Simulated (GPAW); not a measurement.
# Bands by layer and vacuum level of the (100) face of bcc Ba (6-atom slab), part 3 of 4

How far below the vacuum do the levels of the (100) face of bcc Ba (6-atom slab) lie, and where along the normal do they sit? Spin–orbit coupling is left out of the bands unless a step names it.

GPAW 26.7.0; DFT, PBEsol, PAW datasets of GPAW, plane waves, scalar-relativistic.

So far, work function, upper face (eV): step 2 (relaxing the atoms) 2.39.

### Step 3. Bands by layer (continued)

Peaks of A(k,E) at the labelled points: for each region the eleven nearest the zero at most, each over 6 % of that point's highest, and the highest may be left out; weight and spread sum the levels within three half widths or 0.3 eV, so near peaks share levels. Peaks of the spectral function, the first 40 of 64 rows:

```
point  weight on  E (eV)  A (1/eV)  weight near the peak  rms spread of levels (eV)
    M      total   -0.74     8.316                     2                      0.001
    M      total   -0.24      8.65                     2                      0.001
    M      total    0.42     17.32                     6                      0.066
    M      total    0.76     16.56                     8                      0.191
    M      total    1.06     9.854                     4                      0.131
    M      total    1.64     15.61                     4                      0.018
    M        top   -0.74      2.23                 0.523                          0
    M        top   -0.24     3.862                 0.917                      0.001
    M        top    0.42     6.186                  2.22                      0.066
    M        top    0.76     4.194                 2.282                      0.199
    M        top    1.06     2.445                 0.882                      0.131
    M        top    1.64     7.304                 1.886                      0.018
    M     middle   -0.74     3.854                 0.953                      0.001
    M     middle   -0.24     0.942                 0.171                      0.001
    M     middle    0.38     5.549                 1.569                      0.049
    M     middle    0.78     8.146                  3.31                      0.151
    M     middle    1.06     4.971                 2.241                      0.131
    M     middle    1.66     0.948                 0.203                      0.017
    Γ      total   -1.44     4.209                     1                          0
    Γ      total   -0.72     5.155                     2                        0.1
    Γ      total    -0.5     6.573                     5                      0.178
    Γ      total   -0.38     7.483                     4                      0.114
    Γ      total   -0.26     9.055                     4                      0.114
    Γ      total    0.36     4.669                     1                          0
    Γ      total    0.78     7.892                     3                      0.113
    Γ      total    1.02      5.35                     3                      0.113
    Γ      total    1.68     18.39                     7                      0.104
    Γ      total    1.92      13.9                    10                       0.16
    Γ        top    -2.6      1.14                 0.268                          0
    Γ        top   -2.14     1.861                  0.45                          0
    Γ        top   -1.44     1.416                 0.335                          0
    Γ        top   -0.72     1.926                 0.657                      0.097
    Γ        top   -0.52     1.775                 1.663                      0.195
    Γ        top   -0.26     3.448                 1.263                      0.112
    Γ        top    0.36      1.59                 0.332                          0
    Γ        top    0.78     3.407                 1.223                       0.11
    Γ        top       1     1.891                 1.223                       0.11
    Γ        top    1.68     7.008                 2.315                      0.094
    Γ     middle    -2.6     1.872                 0.464                          0
    Γ     middle   -2.14      0.49                   0.1                          0
```

The planar mean, electrostatic potential oscillates, so the rows of the table below give means over windows of 2.38 Å about each position, cut where the curve ends. Its maxima inside the range that stand out by 2 % of the span (Å: eV): 9.5: -0.660, 11.8: -1.22, 14.3: -0.344, 16.7: -1.24, 19.0: -0.595. Its minima: 8.2: -12.1, 10.8: -11.6, 13.0: -11.8, 15.5: -11.8, 17.8: -11.6, 20.3: -12.2.

From the Fermi level. The planar mean, electrostatic potential by z; means over each step:

z (Å), planar mean, electrostatic potential (eV) and a bar from the least value:
```
     1.19        2.4 ##############################
     3.57        2.4 ##############################
     5.95        1.8 ############################
     8.33       -5.3 
    10.71       -5.2 #
    13.09       -5.2 
    15.47       -5.2 
    17.85       -5.2 #
    20.23       -5.3 
    22.61        1.8 ############################
    24.99        2.4 ##############################
    27.37        2.4 ##############################
```

The DOS has structure finer than the step of the table below, so its rows give means over 0.5 eV, whole bins alone (the curve runs from -16.1 to 1.8 eV). Peaks (eV: height): -14.60: 42.0, -13.80: 50.6, 0.80: 21.8.

The DOS by E, zero at the Fermi level; means over each step:

```
E (eV)  DOS (states/eV/cell)
 -15.5                     0
 -15.0                  3.20
 -14.5                  21.7
 -14.0                  33.4
 -13.5                  13.7
 -13.0               0.00110
 -12.5                     0
 -12.0                     0
 -11.5                     0
 -11.0                     0
 -10.5                     0
 -10.0                     0
  -9.5                     0
  -9.0                     0
  -8.5                     0
  -8.0                     0
  -7.5                     0
  -7.0                     0
  -6.5                     0
  -6.0                     0
  -5.5                     0
  -5.0                     0
  -4.5                     0
  -4.0                     0
  -3.5                     0
  -3.0               0.00870
  -2.5                 0.496
  -2.0                  1.41
  -1.5                  2.37
  -1.0                  4.86
  -0.5                  9.62
   0.0                  9.45
   0.5                  15.6
   1.0                  17.9
   1.5                  16.4
```

Electrostatic potential energy averaged over the atom's compensation charge by atom:

```
atom  electrostatic potential energy averaged over the atom's compensation charge (eV)
 Ba1                                                                              -173
 Ba2                                                                              -172
 Ba3                                                                              -172
 Ba4                                                                              -172
 Ba5                                                                              -172
 Ba6                                                                              -173
```

States with weight above 0.08 nearest the zero at M of the zone, within the window kept, -2.6 to 1.9 eV (levels that the program groups as degenerate share a row):

```
E (eV)  weight, total  weight, top  weight, middle
 -0.73           1.00         0.20            0.48
 -0.73           1.00         0.33            0.48
 -0.24           1.00         0.48            0.09
 -0.24           1.00         0.44            0.09
  0.36           1.00         0.40            0.43
  0.36           1.00         0.16            0.43
  0.42           2.00         0.77            0.57
  0.52           2.00         0.88            0.14
  0.74           2.00         0.52            0.93
  0.80           2.00         0.41            1.17
```

States with weight above 0.08 nearest the zero at Γ of the zone, within the window kept, -2.6 to 1.9 eV (levels that the program groups as degenerate share a row):

```
E (eV)  weight, total  weight, top  weight, middle
 -1.43           1.00         0.34            0.33
 -0.72           1.00         0.40            0.20
 -0.52           1.00         0.26            0.48
 -0.40           1.00         0.17            0.66
 -0.27           1.00         0.39            0.21
 -0.23           1.00         0.44            0.12
  0.35           1.00         0.33            0.35
  0.75           1.00         0.50            0.01
  0.81           1.00         0.39            0.03
  1.02           1.00         0.34            0.33
```

States with weight above 0.08 nearest the zero at X of the zone, within the window kept, -2.6 to 1.9 eV (levels that the program groups as degenerate share a row):

```
E (eV)  weight, total  weight, top  weight, middle
 -0.86           2.00         0.71            0.59
 -0.83           2.00         0.29            1.42
 -0.69           1.00         0.94            0.02
 -0.69           1.00         0.03            0.02
  0.36           2.00         0.91            0.18
  0.72           1.00         0.17            0.48
  0.72           1.00         0.34            0.49
  0.77           1.00         0.60            0.32
  0.77           1.00         0.09            0.32
  1.06           1.00         0.20            0.50
```

The largest force component on a free atom is 0.024 eV/Å, so the atoms are at rest for these settings too.

Measured cost: 6.1 min on 4 MPI ranks of Intel Xeon Platinum 8488C (Sapphire Rapids), shared host (GPAW, SCF and bands, PBEsol, Ba, 6 atoms, k-mesh 8×8×1, cutoff 420 eV).

[end of part 3 of 4]

[Logs are printed without paths, hosts, clocks, repeated set-up lines and the standing remarks that a program may print on its own settings, such as how far it seeks lower states.]

[Hosts, paths, dates, database ids (printed as entryN), source tags and the programs' standing remarks are cut or masked in the printed files.]

[Maps of the electrostatic potential energy from the unnamed code leave out the sawtooth potential of an applied field or a dipole correction, so their vacuum need not be flat; work functions include it.]
